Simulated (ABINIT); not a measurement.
**AgCl (Pm-3m): G0W0 with ABINIT, start to end**

How does a plane-wave GW calculation on AgCl (Pm-3m) run from the first input to the gap?

Calculated with ABINIT 10.8.3; LDA and many-body steps on it, plane waves.

**1. Set-up**

Symmetry: Pm-3m, No. 221, cubic system. Conventional cell: a = 3.434 Å, b = 3.434 Å, c = 3.434 Å, α = 90.00°, β = 90.00°, γ = 90.00°. Nearest to Ag lie 8 Cl at 2.97 Å. Nearest to Cl lie 8 Ag at 2.97 Å. Farther neighbours and most contacts between anions are not listed.

The cell and positions are those that the Materials Project relaxed with its own functionals (PBE, PBE+U or r2SCAN), kept fixed. This is not the form that AgCl usually takes at ambient conditions.

**2. Ground state**

This step: ABINIT 10.8.3; DFT, LDA, plane waves, norm-conserving pseudopotentials.

The ground-state density comes first.

Contents of run.abi:

```
acell 3*1.0 Angstrom
rprim 
  3.433973000000 0.000000000000 0.000000000000
  0.000000000000 3.433973000000 0.000000000000
  0.000000000000 0.000000000000 3.433973000000
ntypat 2
znucl 47 17
natom 2
typat 1 2
xred 
  0.000000000000 0.000000000000 0.000000000000
  0.500000000000 0.500000000000 0.500000000000
pp_dirpath "pseudos"
pseudos "Ag.upf, Cl.upf"
ecut 39
ngkpt 6 6 6
nshiftk 1
shiftk 0 0 0
kptopt 1
chksymbreak 0
nband 18
occopt 1
tolvrs 1e-10
nstep 60
prtwf 0
optforces 0
optstress 0
indata_prefix "in"
outdata_prefix "out"
tmpdata_prefix "tmp"
```

Started as:

```sh
OMP_NUM_THREADS=1 mpirun -n 4 abinit run.abi > log
```

Numbers of over 12 decimals in the logs are rounded to 6 here.

The program printed:

```text
.Version 10.8.3 of ABINIT. v10.8.2 released Aug 2026.

 Symmetries : space group Pm -3 m (#221); Bravais cP (primitive cubic)
================================================================================
 Values of the parameters that define the memory need of the present run
     intxc =       0    ionmov =       0      iscf =       7    lmnmax =       6
     lnmax =       6     mgfft =      40  mpssoang =       3    mqgrid =    3001
     natom =       2  nloc_mem =       1    nspden =       1   nspinor =       1
    nsppol =       1      nsym =      48    n1xccc =    2501    ntypat =       2
    occopt =       1   xclevel =       1
-    mband =          18        mffmem =           1         mkmem =           5
       mpw =        3200          nfft =       64000          nkpt =          20
================================================================================
  Rough estimation (10% accuracy) of disk space for files :
================================================================================

--------------------------------------------------------------------------------
------------- Echo of variables that govern the present computation ------------
--------------------------------------------------------------------------------
 -outvars: echo values of preprocessed input variables --------
            acell      1.8897261259E+00  1.8897261259E+00  1.8897261259E+00 Bohr

      chksymbreak           0
             ecut      3.90000000E+01 Hartree
-          fftalg         312

              ixc       -1012
              kpt      0.00000000E+00  0.00000000E+00  0.00000000E+00
                       1.66666667E-01  0.00000000E+00  0.00000000E+00
                       3.33333333E-01  0.00000000E+00  0.00000000E+00
                       5.00000000E-01  0.00000000E+00  0.00000000E+00
                       1.66666667E-01  1.66666667E-01  0.00000000E+00
                       3.33333333E-01  1.66666667E-01  0.00000000E+00
                       5.00000000E-01  1.66666667E-01  0.00000000E+00
                       3.33333333E-01  3.33333333E-01  0.00000000E+00
                       5.00000000E-01  3.33333333E-01  0.00000000E+00
   [... 9 further rows ...]
                       5.00000000E-01  5.00000000E-01  3.33333333E-01
                       5.00000000E-01  5.00000000E-01  5.00000000E-01
         kptrlatt        6    0    0      0    6    0      0    0    6
          kptrlen      3.89356110E+01
P           mkmem           5
            natom           2
            nband          18
            ngfft          40      40      40
             nkpt          20
            nstep          60
             nsym          48
           ntypat           2
              occ      2.000000  2.000000  2.000000  2.000000  2.000000  2.000000
                       2.000000  2.000000  2.000000  2.000000  2.000000  2.000000
                       2.000000  0.000000  0.000000  0.000000  0.000000  0.000000
        optforces           0
        optstress           0
            prtwf           0
            rprim      3.4339730000E+00  0.0000000000E+00  0.0000000000E+00
[...]
spgroup         221

           tolvrs      1.00000000E-10

             xred      0.0000000000E+00  0.0000000000E+00  0.0000000000E+00
[...]
znucl       47.00000   17.00000

================================================================================

 chkinp: Checking input parameters for consistency.

================================================================================
== DATASET  1 ==================================================================
-   mpi_nproc: 4, omp_nthreads: 1 (-1 if OMP is not activated)

--- !DatasetInfo
iteration_state: {dtset: 1, }
dimensions: {natom: 2, nkpt: 20, mband: 18, nsppol: 1, nspinor: 1, nspden: 1, mpw: 3200, }
cutoff_energies: {ecut:  39.0, pawecutdg:  -1.0, }
electrons: {nelect:   2.60000000E+01, charge:   0.00000000E+00, occopt:   1.00000000E+00, tsmear:   1.00000000E-02, }

 Real(R)+Recip(G) space primitive vectors, cartesian coordinates (Bohr,Bohr^-1):
 R(1)=  6.4892685  0.0000000  0.0000000  G(1)=  0.1541006  0.0000000  0.0000000
 R(2)=  0.0000000  6.4892685  0.0000000  G(2)=  0.0000000  0.1541006  0.0000000
 R(3)=  0.0000000  0.0000000  6.4892685  G(3)=  0.0000000  0.0000000  0.1541006
 Unit cell volume ucvol=  2.7326703E+02 bohr^3
 Angles (23,13,12)=  9.00000000E+01  9.00000000E+01  9.00000000E+01 degrees

 getcut: wavevector=  0.0000  0.0000  0.0000  ngfft=  40  40  40
         ecut(hartree)=     39.000   => boxcut(ratio)=   2.19264

--- Pseudopotential description ------------------------------------------------
- Ag Generated using ONCVPSP code by D. R. Hamann
- 47.00000  19.00000  180309                  znucl, zion, pspdat
12 -1012 2 -1 1484                            pspcod,pspxc,lmax,lloc,mmax
     nproj     2     2     2
  pspatm : epsatm=   27.75151743
         --- l  ekb(1:nproj) -->
[...]
pspatm: atomic psp has been read  and splines computed

- Cl Generated using ONCVPSP code by D. R. Hamann
- 17.00000   7.00000  180309                  znucl, zion, pspdat
12 -1012 2 -1 1016                            pspcod,pspxc,lmax,lloc,mmax
     nproj     2     2     2
  pspatm : epsatm=    8.88507506
         --- l  ekb(1:nproj) -->
[...]
2   -2.920207   -0.831515
 pspatm: atomic psp has been read  and splines computed

   9.52551405E+02                                ecore*ucvol(ha*bohr**3)
--------------------------------------------------------------------------------

_setup2: Arith. and geom. avg. npw (full set) are    3180.319    3180.308

================================================================================

--- !BeginCycle
iteration_state: {dtset: 1, }
solver: {iscf: 7, nstep: 60, nline: 4, wfoptalg: 0, }
tolerances: {tolvrs: 1.00E-10, }

     iter   Etot(hartree)      deltaE(h)  residm     vres2
 ETOT  1  -171.24641401052    -1.712E+02 1.641E-01 1.304E+02
 ETOT  2  -171.39524715183    -1.488E-01 4.577E-03 1.900E+01
 ETOT  3  -171.39802623190    -2.779E-03 6.507E-04 5.932E-01
 ETOT  4  -171.39805001805    -2.379E-05 3.490E-04 2.089E-01
 ETOT  5  -171.39810760690    -5.759E-05 8.060E-05 1.037E-03
 ETOT  6  -171.39810790868    -3.018E-07 4.111E-05 2.289E-05
 ETOT  7  -171.39810791571    -7.025E-09 1.614E-05 1.027E-07
 ETOT  8  -171.39810791574    -3.556E-11 1.038E-05 1.852E-09
 ETOT  9  -171.39810791574     2.188E-12 6.998E-06 3.845E-12

 At SCF step    9       vres2   =  3.85E-12 < tolvrs=  1.00E-10 =>converged.

--- !ResultsGS
iteration_state: {dtset: 1, }
comment   : Summary of ground state results
lattice_vectors:
- [  6.4892685,   0.0000000,   0.0000000, ]
- [  0.0000000,   6.4892685,   0.0000000, ]
- [  0.0000000,   0.0000000,   6.4892685, ]
lattice_lengths: [   6.48927,    6.48927,    6.48927, ]
lattice_angles: [ 90.000,  90.000,  90.000, ] # degrees, (23, 13, 12)
lattice_volume:   2.7326703E+02
convergence: {deltae:  2.188E-12, res2:  3.845E-12, residm:  6.998E-06, diffor:  0.000E+00, }
etotal    :  -1.71398108E+02
entropy   :   0.00000000E+00
fermie    :   1.65894675E-01
cartesian_stress_tensor: null
pressure_GPa: null
xred      :
- [  0.0000E+00,   0.0000E+00,   0.0000E+00, Ag]
- [  5.0000E-01,   5.0000E-01,   5.0000E-01, Cl]
cartesian_forces: null
force_length_stats: {min: null, max: null, mean: null, }

 Integrated electronic density in atomic spheres:
 ------------------------------------------------
 Atom  Sphere_radius  Integrated_density
    1        2.00000         16.33034650
    2        2.00000          4.96990312
================================================================================

 ----iterations are completed or convergence reached----

 Mean square residual over all n,k,spin=   24.812E-09; max=  69.979E-07
 reduced coordinates (array xred) for    2 atoms
       0.000000000000      0.000000000000      0.000000000000
       0.500000000000      0.500000000000      0.500000000000
 rms dE/dt=  0.0000E+00; max dE/dt=  0.0000E+00; dE/dt below (all hartree)
    1       0.000000000000      0.000000000000      0.000000000000
    2       0.000000000000      0.000000000000      0.000000000000

 cartesian coordinates (angstrom) at end:
    1      0.000000     0.000000     0.000000
    2      1.716986     1.716986     1.716986
 length scales=  1.889726125908  1.889726125908  1.889726125908 bohr
              =  1.000000000000  1.000000000000  1.000000000000 angstroms
 prteigrs : about to open file out_EIG
 Fermi (or HOMO) energy (hartree) =   0.16589   Average Vxc (hartree)=  -0.40974
 Eigenvalues (hartree) for nkpt=  20  k points:
 kpt#   1, nband= 18, wtk=  0.00463, kpt=  0.0000  0.0000  0.0000 (reduced coord)
  -3.12359   -1.78529   -1.78529   -1.78529   -0.36749    0.06254    0.06254    0.09791
   0.09791    0.09791    0.11025    0.11025    0.11025    0.17593    0.50299    0.50299
   0.65603    0.65603
 prteigrs : prtvol=0 or 1, do not print more k-points.

--- !EnergyTerms
iteration_state     : {dtset: 1, }
comment             : Components of total free energy in Hartree
kinetic             :  5.87074057535134E+01
hartree             :  4.83131913912511E+01
xc                  : -2.74551242514876E+01
Ewald energy        : -1.06067959427003E+02
psp_core            :  3.48578977212066E+00
local_psp           : -1.48207366713689E+02
non_local_psp       : -1.74044440446018E-01
total_energy        : -1.71398107915740E+02
total_energy_eV     : -4.66398011632553E+03
band_energy         : -1.63105656619984E+01

== END DATASET(S) ==============================================================
================================================================================

 -outvars: echo values of variables after computation  --------
           etotal     -1.7139810792E+02
            nband          18
             nkpt          20
          spgroup         221
 [... the other variables as echoed above ...]

 Calculation completed.
```

Run time: 11 s. Hardware: 4 MPI ranks of Arm Neoverse V1, shared host; peak memory 0.29 GiB.

This step gave:

```yaml
total_energy: -4663.9801 eV
gap: 0.2732 eV
k_of_the_valence_top: 0.5, 0, 0
k_of_the_conduction_bottom: 0, 0, 0
least_direct_gap: 1.787 eV
```

The gap is indirect, with the least direct gap 1.51 eV higher.

**3. Bands along the symmetry lines**

Levels along a band path, at the cheap level, show where the edges lie and whether the meshes to come will hold them.

Contents of run.abi:

```
acell 3*1.0 Angstrom
rprim 
  3.433973000000 0.000000000000 0.000000000000
  0.000000000000 3.433973000000 0.000000000000
  0.000000000000 0.000000000000 3.433973000000
ntypat 2
znucl 47 17
natom 2
typat 1 2
xred 
  0.000000000000 0.000000000000 0.000000000000
  0.500000000000 0.500000000000 0.500000000000
pp_dirpath "pseudos"
pseudos "Ag.upf, Cl.upf"
ecut 39
iscf -2
irdden 1
kptopt 0
nkpt 50
kpt 
  0.00000000 0.00000000 0.00000000
  0.00000000 0.06250000 0.00000000
  0.00000000 0.12500000 0.00000000
  0.00000000 0.18750000 0.00000000
  0.00000000 0.25000000 0.00000000
  0.00000000 0.31250000 0.00000000
  0.00000000 0.37500000 0.00000000
  0.00000000 0.43750000 0.00000000
  0.00000000 0.50000000 0.00000000
  0.06250000 0.50000000 0.00000000
  0.12500000 0.50000000 0.00000000
  0.18750000 0.50000000 0.00000000
  0.25000000 0.50000000 0.00000000
  0.31250000 0.50000000 0.00000000
  0.37500000 0.50000000 0.00000000
  0.43750000 0.50000000 0.00000000
  0.50000000 0.50000000 0.00000000
  0.43750000 0.43750000 0.00000000
  0.37500000 0.37500000 0.00000000
  0.31250000 0.31250000 0.00000000
  0.25000000 0.25000000 0.00000000
  0.18750000 0.18750000 0.00000000
  0.12500000 0.12500000 0.00000000
  0.06250000 0.06250000 0.00000000
  0.00000000 0.00000000 0.00000000
  0.06250000 0.06250000 0.06250000
  0.12500000 0.12500000 0.12500000
  0.18750000 0.18750000 0.18750000
  0.25000000 0.25000000 0.25000000
  0.31250000 0.31250000 0.31250000
  0.37500000 0.37500000 0.37500000
  0.43750000 0.43750000 0.43750000
  0.50000000 0.50000000 0.50000000
  0.43750000 0.50000000 0.43750000
  0.37500000 0.50000000 0.37500000
  0.31250000 0.50000000 0.31250000
  0.25000000 0.50000000 0.25000000
  0.18750000 0.50000000 0.18750000
  0.12500000 0.50000000 0.12500000
  0.06250000 0.50000000 0.06250000
  0.00000000 0.50000000 0.00000000
  0.50000000 0.50000000 0.50000000
  0.50000000 0.50000000 0.43750000
  0.50000000 0.50000000 0.37500000
  0.50000000 0.50000000 0.31250000
  0.50000000 0.50000000 0.25000000
  0.50000000 0.50000000 0.18750000
  0.50000000 0.50000000 0.12500000
  0.50000000 0.50000000 0.06250000
  0.50000000 0.50000000 0.00000000
istwfk *1
nband 20
nbdbuf 2
tolwfr 1e-08
nstep 40
prtwf 0
prtvol 0
indata_prefix "in"
outdata_prefix "out"
tmpdata_prefix "tmp"
```

The program printed:

```text
.Version 10.8.3 of ABINIT. v10.8.2 released Aug 2026.

 Symmetries : space group Pm -3 m (#221); Bravais cP (primitive cubic)
[... echo of the input left out ...]
== DATASET  1 ==================================================================
-   mpi_nproc: 4, omp_nthreads: 1 (-1 if OMP is not activated)

--- !DatasetInfo
iteration_state: {dtset: 1, }
dimensions: {natom: 2, nkpt: 50, mband: 20, nsppol: 1, nspinor: 1, nspden: 1, mpw: 3202, }
cutoff_energies: {ecut:  39.0, pawecutdg:  -1.0, }
electrons: {nelect:   2.60000000E+01, charge:   0.00000000E+00, occopt:   1.00000000E+00, tsmear:   1.00000000E-02, }

 Real(R)+Recip(G) space primitive vectors, cartesian coordinates (Bohr,Bohr^-1):
 R(1)=  6.4892685  0.0000000  0.0000000  G(1)=  0.1541006  0.0000000  0.0000000
 R(2)=  0.0000000  6.4892685  0.0000000  G(2)=  0.0000000  0.1541006  0.0000000
 R(3)=  0.0000000  0.0000000  6.4892685  G(3)=  0.0000000  0.0000000  0.1541006
 Unit cell volume ucvol=  2.7326703E+02 bohr^3
 Angles (23,13,12)=  9.00000000E+01  9.00000000E+01  9.00000000E+01 degrees

 getcut: wavevector=  0.0000  0.0000  0.0000  ngfft=  40  40  40
         ecut(hartree)=     39.000   => boxcut(ratio)=   2.19264

--- Pseudopotential description ------------------------------------------------
- Ag Generated using ONCVPSP code by D. R. Hamann
- 47.00000  19.00000  180309                  znucl, zion, pspdat
12 -1012 2 -1 1484                            pspcod,pspxc,lmax,lloc,mmax
     nproj     2     2     2
  pspatm : epsatm=   27.75151743
         --- l  ekb(1:nproj) -->
             0    9.563916   -0.377404
             1    3.385278   -0.142579
             2   -1.707172   -0.417657
 pspatm: atomic psp has been read  and splines computed

- Cl Generated using ONCVPSP code by D. R. Hamann
- 17.00000   7.00000  180309                  znucl, zion, pspdat
12 -1012 2 -1 1016                            pspcod,pspxc,lmax,lloc,mmax
     nproj     2     2     2
  pspatm : epsatm=    8.88507506
         --- l  ekb(1:nproj) -->
[...]
pspatm: atomic psp has been read  and splines computed

--------------------------------------------------------------------------------

================================================================================
 prteigrs : about to open file out_EIG
 Non-SCF case, kpt    1 (  0.00000  0.00000  0.00000), residuals and eigenvalues=
  8.73E-09  1.36E-09  1.45E-09  3.43E-09  6.04E-09  3.52E-09  4.82E-09  2.31E-09
  2.38E-09  5.95E-09  1.64E-09  4.50E-09  6.01E-09  6.63E-09  4.25E-09  7.33E-09
  2.32E-09  4.03E-09  1.17E-08  4.82E-09
 -3.1236E+00 -1.7853E+00 -1.7853E+00 -1.7853E+00 -3.6749E-01  6.2544E-02
  6.2544E-02  9.7912E-02  9.7912E-02  9.7912E-02  1.1025E-01  1.1025E-01
  1.1025E-01  1.7593E-01  5.0299E-01  5.0299E-01  6.5603E-01  6.5603E-01
  6.5603E-01  7.4541E-01
 Non-SCF case, kpt    2 (  0.00000  0.06250  0.00000), residuals and eigenvalues=
[...]
6.5100E-01  7.4781E-01
 Non-SCF case, kpt    3 (  0.00000  0.12500  0.00000), residuals and eigenvalues=
[...]
6.01E-09  9.58E-09  8.94E-09  4.38E-04
[...]
6.4191E-01  7.4484E-01
[...]
Non-SCF case, kpt   49 (  0.50000  0.50000  0.06250), residuals and eigenvalues=
[...]
6.6453E-01  6.8810E-01
 Non-SCF case, kpt   50 (  0.50000  0.50000  0.00000), residuals and eigenvalues=
[...]
3.2347E-02  7.0944E-02  8.6082E-02  8.7102E-02  8.7102E-02  1.0925E-01
  1.3401E-01  2.5852E-01  4.8446E-01  4.8446E-01  5.4569E-01  6.5585E-01
  6.5585E-01  7.1368E-01

--- !ResultsGS
iteration_state: {dtset: 1, }
comment   : Summary of ground state results
lattice_vectors:
- [  6.4892685,   0.0000000,   0.0000000, ]
- [  0.0000000,   6.4892685,   0.0000000, ]
- [  0.0000000,   0.0000000,   6.4892685, ]
lattice_lengths: [   6.48927,    6.48927,    6.48927, ]
lattice_angles: [ 90.000,  90.000,  90.000, ] # degrees, (23, 13, 12)
lattice_volume:   2.7326703E+02
convergence: {deltae:  0.000E+00, res2:  0.000E+00, residm:  9.978E-09, diffor:  0.000E+00, }
etotal    :  -1.71398108E+02
entropy   :   0.00000000E+00
fermie    :   1.65894675E-01
cartesian_stress_tensor: null
pressure_GPa: null
xred      :
- [  0.0000E+00,   0.0000E+00,   0.0000E+00, Ag]
- [  5.0000E-01,   5.0000E-01,   5.0000E-01, Cl]
cartesian_forces: null
force_length_stats: {min: null, max: null, mean: null, }

 Integrated electronic density in atomic spheres:
 ------------------------------------------------
 Atom  Sphere_radius  Integrated_density
[...]
================================================================================

 ----iterations are completed or convergence reached----

 Mean square residual over all n,k,spin=   51.384E-10; max=  99.780E-10
 reduced coordinates (array xred) for    2 atoms
       0.000000000000      0.000000000000      0.000000000000
       0.500000000000      0.500000000000      0.500000000000

 cartesian coordinates (angstrom) at end:
[...]
length scales=  1.889726125908  1.889726125908  1.889726125908 bohr
              =  1.000000000000  1.000000000000  1.000000000000 angstroms
 prteigrs : about to open file out_EIG
 Eigenvalues (hartree) for nkpt=  50  k points:
 kpt#   1, nband= 20, wtk=  1.00000, kpt=  0.0000  0.0000  0.0000 (reduced coord)
[...]
kpt#   2, nband= 20, wtk=  1.00000, kpt=  0.0000  0.0625  0.0000 (reduced coord)
[...]
kpt#   3, nband= 20, wtk=  1.00000, kpt=  0.0000  0.1250  0.0000 (reduced coord)
[...]
kpt#  49, nband= 20, wtk=  1.00000, kpt=  0.5000  0.5000  0.0625 (reduced coord)
[...]
0.55160    0.66453    0.66453    0.68810
 kpt#  50, nband= 20, wtk=  1.00000, kpt=  0.5000  0.5000  0.0000 (reduced coord)
  -3.12356   -1.78562   -1.78562   -1.78524   -0.33844    0.03235    0.03235    0.07094
   0.08608    0.08710    0.08710    0.10925    0.13401    0.25852    0.48446    0.48446
   0.54569    0.65585    0.65585    0.71368

== END DATASET(S) ==============================================================
================================================================================

 -outvars: echo values of variables after computation  --------
            nband          20
             nkpt          50
          spgroup         221
 [... the other variables as echoed above ...]

 Calculation completed.
```

It took 14 s on 4 MPI ranks; peak memory 0.29 GiB.

This step gave:

```yaml
gap: 0.2732 eV
k_of_the_valence_top: 0, 0.5, 0
k_of_the_conduction_bottom: 0, 0, 0
least_direct_gap: 1.787 eV
```

The gap is 0.273 eV, as in the run before at this level.

Electronic bands along the path, in eV, zero at the top of the highest filled band:

| point | band 10 | band 11 | band 12 | band 13 | band 14 | band 15 | band 16 | band 17 |
| --- | --- | --- | --- | --- | --- | --- | --- | --- |
| Γ | -1.85 | -1.51 | -1.51 | -1.51 | 0.27 | 9.17 | 9.17 | 13.34 |
| halfway | -1.94 | -1.82 | -0.57 | -0.57 | 2.25 | 8.36 | 9.16 | 11.08 |
| X | -1.80 | -1.47 | 0.00 | 0.00 | 4.62 | 5.28 | 9.14 | 9.69 |
| halfway | -1.98 | -1.52 | -1.39 | -0.35 | 3.79 | 6.51 | 9.24 | 10.50 |
| M | -2.14 | -2.14 | -1.54 | -0.87 | 2.52 | 8.67 | 8.67 | 10.33 |
| halfway | -2.00 | -1.66 | -1.57 | -0.42 | 3.49 | 7.51 | 9.28 | 10.58 |
| Γ | -1.85 | -1.51 | -1.51 | -1.51 | 0.27 | 9.17 | 9.17 | 13.34 |
| halfway | -2.19 | -1.98 | -0.80 | -0.80 | 3.68 | 8.04 | 8.04 | 9.99 |
| R | -1.52 | -0.19 | -0.19 | -0.19 | 4.51 | 4.51 | 4.51 | 6.39 |
| halfway | -2.01 | -1.90 | -1.34 | -0.16 | 3.79 | 6.66 | 6.74 | 11.96 |
| X | -1.80 | -1.47 | 0.00 | 0.00 | 4.62 | 5.28 | 9.14 | 9.69 |
| jump to R | -1.52 | -0.19 | -0.19 | -0.19 | 4.51 | 4.51 | 4.51 | 6.39 |
| halfway | -1.53 | -1.20 | -1.20 | -0.38 | 3.03 | 6.34 | 6.34 | 10.12 |
| M | -2.14 | -2.14 | -1.54 | -0.87 | 2.52 | 8.67 | 8.67 | 10.33 |

(Part 1 of 2 ends here.)

[Paths, hosts, dates, memory and timing lines, banners, echoed tables and standing remarks are left out of the program output.]

[Logs are printed without paths, hosts, clocks, repeated set-up lines and the standing remarks that a program may print on its own settings, such as how far it seeks lower states.]

[Runs of the session that timed out or met a known fault of the program may be left out.]

[Hosts, paths, dates, database ids (printed as entryN), source tags and the programs' standing remarks are cut or masked in the printed files.]

[G0W0 gaps are taken among the corrected bands and points alone; a level outside them can change the order at an edge.]

[Where the unnamed code stands beside ABINIT at settings called matched, ABINIT's density can come from a denser mesh and the files from another edition; pairs whose starting gaps differed by over 0.03 eV were left out, so agreement reads better than it is.]
